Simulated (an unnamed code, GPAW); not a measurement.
# PtSeO (model structure): what the settings do to the optical spectrum

Settings are changed, step by step, from a base run on PtSeO (model structure). The cell was made here by substitution or stacking, whether or not such a phase is known. The cell is first relaxed with the unnamed code.

Method: DFT, RPBE, plane-wave PAW (GPAW data sets), scalar-relativistic, RPA, optical limit, in GPAW 26.7.0.

This is a report of a sequence of runs, with most program output left out.

### 1. The structure

The cell holds 3 atoms: 1 Pt, 1 Se and 1 O. Cell: a = 3.324 Å, b = 3.324 Å, c = 28.391 Å, α = 90.0°, β = 90.0°, γ = 120.0°. All S replaced by O in a single layer of PtSeS. Vacuum lies along c. The height across the vacuum is the one that the program set for its solve, not the one typed.

### 2. Relaxation

Spectra hang on bond lengths, so the cell is first brought to its minimum.

This step: DFT, RPBE, plane-wave PAW, default files, scalar-relativistic, relaxation (unnamed code).

input.yaml

```yaml
crystal:
  lattice:
    - [3.3244358446, -2.9e-09, 0.0]
    - [-1.6622179198, 2.8790458961, 0.0]
    - [0.0, 0.0, 18.54275283]
  atoms:
    - { symbol: Pt, position: [0.3333333333, 0.6666666667, 0.4968024] }
    - { symbol: Se, position: [0.0, 0.0, 0.56189807] }
    - { symbol: O, position: [0.6666666667, 0.3333333333, 0.43810193] }
  periodic: [true, true, false]
kpoints:
  mp_grid: { grid: [8, 8, 1] }
scf:
  occupations: { method: fermi_dirac, width: 0.05 }
hamiltonian:
  xc: rpbe
output:
  forces: true
  stress: true
relax:
  f_tol: 0.02
  max_steps: 50
  cell: {}
```

Command:

```sh
dft run input.yaml --threads 1 --pin off --max-ram 4096MiB --backend cpu --events-out ev --progress --plain --runs-dir out
```

Run time: 48 s. Hardware: 1 thread of Arm Neoverse V1, shared host; peak memory 0.45 GiB.

With the open boundary the program solves in a cell lengthened to 28.4 Å along the normal; volumes below are of that cell.

The steps of the relaxation:

```csv
step,energy less that of the first step (eV),largest force component (eV/Å),volume (Å³)
1,0.0000,4.2054,271.74
2,-0.5705,0.6509,298.84
3,-0.5804,0.1232,300.81
4,-0.5814,0.0192,301.49
5,-0.5814,0.0007,301.48
6*,-0.5957,0.0019,301.48
7,-0.5958,0.0051,302.85
8*,-0.5960,0.0051,302.85
```

Relaxation steps marked * repeat the geometry before them on a plane-wave basis chosen anew for their cell, so energy and pressure can jump there.

Forces are held to the 6 operations that the run works with; a distortion that breaks them can't arise in this run.

```csv
cell as run,before,after,change
a (Å),3.324,3.510,+5.6 %
b (Å),3.324,3.510,+5.6 %
```

The atoms that moved most (Å, along periodic axes as changes of fractional coordinates times the final cell, across vacuum about the mean position):

```csv
atom,dx,dy,dz,length
Pt1,0.000,0.000,-0.076,0.076
O3,0.000,0.000,0.059,0.059
Se2,0.000,0.000,0.017,0.017
```

The relaxed structure:

```cif
data_structure
_symmetry_space_group_name_H-M 'P 1'
_symmetry_Int_Tables_number 1
_cell_length_a 3.5096
_cell_length_b 3.5096
_cell_length_c 28.3910
_cell_angle_alpha 90.000
_cell_angle_beta 90.000
_cell_angle_gamma 120.000
_cell_volume 302.85
loop_
_atom_site_label
_atom_site_type_symbol
_atom_site_fract_x
_atom_site_fract_y
_atom_site_fract_z
_atom_site_occupancy
Pt1 Pt 0.33333 0.66667 0.32179 1
Se2 Se 0.00000 0.00000 0.36758 1
O3 O 0.66667 0.33333 0.28822 1
```

The relaxation ends with a largest force component of 0.0051 eV/Å.

### 3. Ground state

First the ground state: is it a metal or has it a gap?

This step: DFT, RPBE, plane-wave PAW (GPAW data sets), scalar-relativistic, ground state (GPAW 26.7.0).

The cell differs from the one that the last finished run ended in (c 28.391 → 18.543 Å).

gs.py

```python
from ase import Atoms
from ase.dft.bandgap import bandgap
from gpaw import GPAW, PW, FermiDirac

atoms = Atoms(['Pt', 'Se', 'O'],
              cell=[[3.509627287908, -0.000000003080, 0.000000000000],
                    [-1.754813641287, 3.039426390683, 0.000000000000],
                    [0.000000000000, 0.000000000000, 18.542752830000]],
              scaled_positions=[[0.333333333333, 0.666666666667, 0.490654627400],
                                [0.000000000000, 0.000000000000, 0.560753885800],
                                [0.666666666667, 0.333333333333, 0.439246114200]],
              pbc=[True, True, False])
atoms.calc = GPAW(mode=PW(450), xc='RPBE', kpts={'size': (7, 7, 1), 'gamma': True},
                  occupations=FermiDirac(0.05), maxiter=150, txt='gs.txt')
print('energy (eV)', atoms.get_potential_energy())
print('Fermi level (eV)', atoms.calc.get_fermi_level())
print('valence electrons', atoms.calc.get_number_of_electrons())
print('gap (eV)', bandgap(atoms.calc, output=None)[0])
print('direct gap (eV)', bandgap(atoms.calc, direct=True, output=None)[0])
atoms.calc.write('gs.gpw')
```

Command:

```sh
OMP_NUM_THREADS=1 python gs.py
```

Numbers from this step:

```
energy                 : -13.65 eV
Fermi energy           : -2.486 eV
gap on the k-mesh      : 1.023 eV
direct gap on the mesh : 1.351 eV
electrons              : 28
```

There is a gap, 1.02 eV on this mesh (points off the mesh can give less), so no carriers' term is needed.

### 4. Bands for the response

The response needs many more empty bands than the density does.

This step: DFT, RPBE, plane-wave PAW (GPAW data sets), scalar-relativistic, bands at fixed density (GPAW 26.7.0).

nscf.py

```python
from ase.dft.bandgap import bandgap
from gpaw import GPAW, FermiDirac

calc = GPAW('gs.gpw').fixed_density(kpts={'size': (24, 24, 1), 'gamma': True}, nbands=55, convergence={'bands': 49},
                                    occupations=FermiDirac(0.001), txt='nscf.txt')
print('gap (eV)', bandgap(calc, output=None)[0])
print('direct gap (eV)', bandgap(calc, direct=True, output=None)[0])
print('top band over the Fermi level (eV)', min(calc.get_eigenvalues(kpt=k)[48] for k in range(len(calc.get_ibz_k_points()))) - calc.get_fermi_level())
calc.write('full.gpw', mode='all')
```

Command:

```sh
OMP_NUM_THREADS=1 python nscf.py
```

Read-outs, printed or worked out from the files:

| Item | Value |
| --- | --- |
| gap on the k-mesh | 0.9039 eV |
| direct gap on the mesh | 1.307 eV |

### 5. Dielectric function, RPA

Local fields let the induced charge screen the field inside the cell, which as a rule lowers ε, most along directions where the density is uneven.

This step: DFT, RPBE, plane-wave PAW (GPAW data sets), scalar-relativistic, RPA, optical limit (GPAW 26.7.0).

df.py

```python
from gpaw.response.df import DielectricFunction

df = DielectricFunction('full.gpw', frequencies={'type': 'nonlinear', 'domega0': 0.03, 'omega2': 8},
                        ecut=80,
                        eta=0.1,
                        nbands=49,
                        truncation='2D',
                        txt='df.txt')
for direction in ['x', 'z']:
    df.get_polarizability(xc='RPA', direction=direction, filename=f'df_{direction}.csv')
```

Command:

```sh
OMP_NUM_THREADS=1 python df.py
```

Numbers from this step:

| Item | Value |
| --- | --- |
| static polarisability along x | 5.090 Å |
| strongest absorbance peak | 3.578 eV |
| peak absorbance | 11.00 % |

The absorbance of the free sheet, E ∥ x has structure finer than the step of the table below, so its rows give means over 1 eV, whole bins alone (the curve runs from 0 to 19.3 eV). Peaks (eV: height): 1.6: 4.49, 3.6: 11.0, 4.6: 8.94, 6.3: 8.88, 7.8: 9.49, 13.0: 6.75.

Values under the direct gap are tails of Lorentzian lines. The absorbance of the free sheet, E ∥ x by photon energy; means over each step:

photon energy (eV), absorbance of the free sheet, E ∥ x (%) and a bar:
```
        1        0.8 
        2        5.4 ##############
        3       10.4 ##############################
        4        8.6 #########################
        5        5.9 ################
        6        5.9 ################
        7        7.5 #####################
        8        8.9 #########################
        9        5.6 ###############
       10        5.3 ##############
       11        4.6 ############
       12        4.9 #############
       13        6.3 #################
       14        5.8 ################
       15        5.1 #############
       16        4.5 ############
       17        4.7 ############
       18        4.5 ############
```

### 6. Scissors of 0.5 eV

The gap is opened by hand; the transitions move up and the static response falls.

df.py: that of step 5 with these lines changed.

```diff
@@ -7,4 +7,5 @@
                         truncation='2D',
+                        eshift=0.5,
                         txt='df.txt')
-for direction in ['x', 'z']:
+for direction in ['x']:
     df.get_polarizability(xc='RPA', direction=direction, filename=f'df_{direction}.csv')
```

Command:

```sh
OMP_NUM_THREADS=1 python df.py
```

Read-outs, printed or worked out from the files:

```
static polarisability along x : 4.362 Å
strongest absorbance peak     : 3.116 eV
peak absorbance               : 12.77 %
```

The absorbance of the free sheet has structure finer than the step of the table below, so its rows give means over 0.5 eV, whole bins alone (the curve runs from 0 to 19.3 eV). Peaks (eV: height): base run 1.56: 4.49, 3.59: 11.0, 4.61: 8.94, 6.33: 8.88, 7.79: 9.49, 13.00: 6.75; scissors of 0.5 eV 2.06: 5.87, 3.10: 12.7, 5.08: 9.91, 6.82: 9.55, 8.27: 10.1, 13.51: 7.01.

The runs together. Absorbance of the free sheet against photon energy; means over each step:

```csv
photon energy (eV),base run (%),scissors of 0.5 eV (%)
0.5,0.0361,0.0167
1.0,0.323,0.0862
1.5,3.31,0.492
2.0,4.45,4.38
2.5,9.63,5.52
3.0,10.4,11.4
3.5,10.4,12.0
4.0,8.73,11.8
4.5,7.36,9.80
5.0,5.34,8.16
5.5,4.54,5.90
6.0,5.65,4.97
6.5,7.48,6.13
7.0,7.19,8.05
7.5,9.13,7.69
8.0,8.89,9.71
8.5,7.68,9.43
9.0,5.30,8.13
9.5,5.15,5.60
10.0,5.25,5.43
10.5,5.19,5.52
11.0,4.65,5.44
11.5,4.12,4.87
12.0,4.93,4.30
12.5,5.47,5.14
13.0,6.50,5.70
13.5,6.51,6.74
14.0,5.88,6.75
14.5,5.07,6.10
15.0,5.19,5.24
15.5,4.67,5.37
16.0,4.46,4.83
16.5,4.62,4.60
17.0,4.69,4.77
17.5,4.67,4.84
18.0,4.52,4.82
18.5,4.42,4.66
19.0,4.08,4.55
```

The static polarisability goes from 5.09 to 4.36 Å and the strongest peak, at 3.58 eV before, now lies at 3.12 eV.

### 7. Broadening, 0.3 eV

The broadening is typed; it stands in for lifetimes and for the finite mesh, and it sets peak heights.

df.py: that of step 6 with these lines changed.

```diff
@@ -4,6 +4,5 @@
                         ecut=80,
-                        eta=0.1,
+                        eta=0.3,
                         nbands=49,
                         truncation='2D',
-                        eshift=0.5,
                         txt='df.txt')
```

Command:

```sh
OMP_NUM_THREADS=1 python df.py
```

This step gave:

```
static polarisability along x : 5.026 Å
strongest absorbance peak     : 3.319 eV
peak absorbance               : 9.583 %
```

The absorbance of the free sheet has structure finer than the step of the table below, so its rows give means over 1 eV, whole bins alone (the curve runs from 0 to 19.3 eV). Peaks (eV: height): base run 1.6: 4.49, 3.6: 11.0, 4.6: 8.94, 6.3: 8.88, 7.8: 9.49, 13.0: 6.75; broadening, 0.3 eV 3.3: 9.58, 7.7: 8.63, 13.3: 6.29.

The runs together. The absorbance of the free sheet by photon energy; means over each step:

```csv
photon energy (eV),base run (%),"broadening, 0.3 eV (%)"
1,0.839,0.899
2,5.43,4.94
3,10.4,9.24
4,8.65,8.41
5,5.94,6.10
6,5.93,6.04
7,7.48,7.46
8,8.86,8.27
9,5.62,6.00
10,5.28,5.35
11,4.64,4.83
12,4.86,4.99
13,6.27,6.05
14,5.85,5.77
15,5.07,5.08
16,4.51,4.63
17,4.68,4.67
18,4.50,4.51
```

The static polarisability goes from 5.09 to 5.03 Å and the strongest peak goes from 3.58 to 3.32 eV.

### 8. Fewer bands

How many empty bands does the window need?

df.py: that of step 7 with these lines changed.

```diff
@@ -4,4 +4,4 @@
                         ecut=80,
-                        eta=0.3,
-                        nbands=49,
+                        eta=0.1,
+                        nbands=25,
                         truncation='2D',
```

Command:

```sh
OMP_NUM_THREADS=1 python df.py
```

This step gave:

| Quantity | Value |
| --- | --- |
| static polarisability along x | 4.975 Å |
| strongest absorbance peak | 3.580 eV |
| peak absorbance | 11.04 % |

The runs together. The absorbance of the free sheet by photon energy; read off at these points:

```csv
photon energy (eV),base run (%),fewer bands (%)
0.00,0,0
0.50,0.0309,0.0308
1.00,0.240,0.239
1.50,4.28,4.27
2.00,3.99,3.96
2.50,9.89,9.82
2.62,10.8,10.8
3.00,10.5,10.4
3.50,10.6,10.6
3.59,11.0,11.0
4.00,8.63,8.73
4.50,8.06,8.11
4.61,8.90,9.02
5.00,5.39,5.44
5.50,4.49,4.52
6.00,5.33,-
6.33,8.87,-
6.50,7.24,-
7.00,6.88,-
7.50,9.25,-
7.79,9.49,-
8.00,8.53,-
8.50,7.75,-
9.00,5.23,-
9.50,5.05,-
10.00,5.35,-
10.50,5.42,-
11.00,4.76,-
11.50,4.03,-
12.00,4.93,-
12.50,5.56,-
13.00,6.75,-
13.50,6.47,-
14.00,5.78,-
14.50,4.83,-
15.00,5.19,-
15.50,4.67,-
16.00,4.46,-
16.50,4.69,-
17.00,4.68,-
17.50,4.59,-
18.00,4.54,-
18.50,4.44,-
19.00,4.00,-
```

The static polarisability goes from 5.09 to 4.97 Å and the strongest peak stays at 3.58 eV.

### 9. The ladder

The series side by side:

```csv
no.,run,static polarisability along x (Å),strongest absorbance peak (eV)
1,"dielectric function, RPA",5.090,3.578
2,scissors of 0.5 eV,4.362,3.116
3,"broadening, 0.3 eV",5.026,3.319
4,fewer bands,4.975,3.580
```

### 10. Summary of results

```yaml
static_polarisability_along_x: 5.09 Å
strongest_absorbance_peak: 3.58 eV
peak_absorbance: 11.0 %
```

The static polarisability moves most in “scissors of 0.5 eV” (-14 %), “fewer bands” (-2 %) and “broadening, 0.3 eV” (-1 %). In the base run the highest peak of the absorbance is 11.0 % of normally incident light, at 3.58 eV (E ∥ x, up to 19 eV). Across the runs of step 9 the static polarisability along x runs from 4.36 Å (scissors of 0.5 eV) to 5.09 Å (dielectric function, RPA). Excitons and phonon-assisted transitions are missing; RPBE gaps are as a rule too small, which pulls the onset down and the polarisability up. Spin-orbit coupling is left out although heavy atoms are present. The sum runs over mesh points, so small or evenly spaced maxima can still be ripples of the mesh. The curves end at 19 eV, about where the summed bands run out. GPAW gives the polarisability directly, with the Coulomb interaction cut off across the sheet. In this version of GPAW the matrix elements of the optical limit are incomplete, which can lower ε − 1 by up to a tenth where first-row anions or d states rule, and shift it by more in d metals.

[Machine, clock and banner lines and Python warnings are left out of the logs.]

[Logs are printed without paths, hosts, clocks, repeated set-up lines and the standing remarks that a program may print on its own settings, such as how far it seeks lower states.]

[Hosts, paths, dates, database ids (printed as entryN), source tags and the programs' standing remarks are cut or masked in the printed files.]
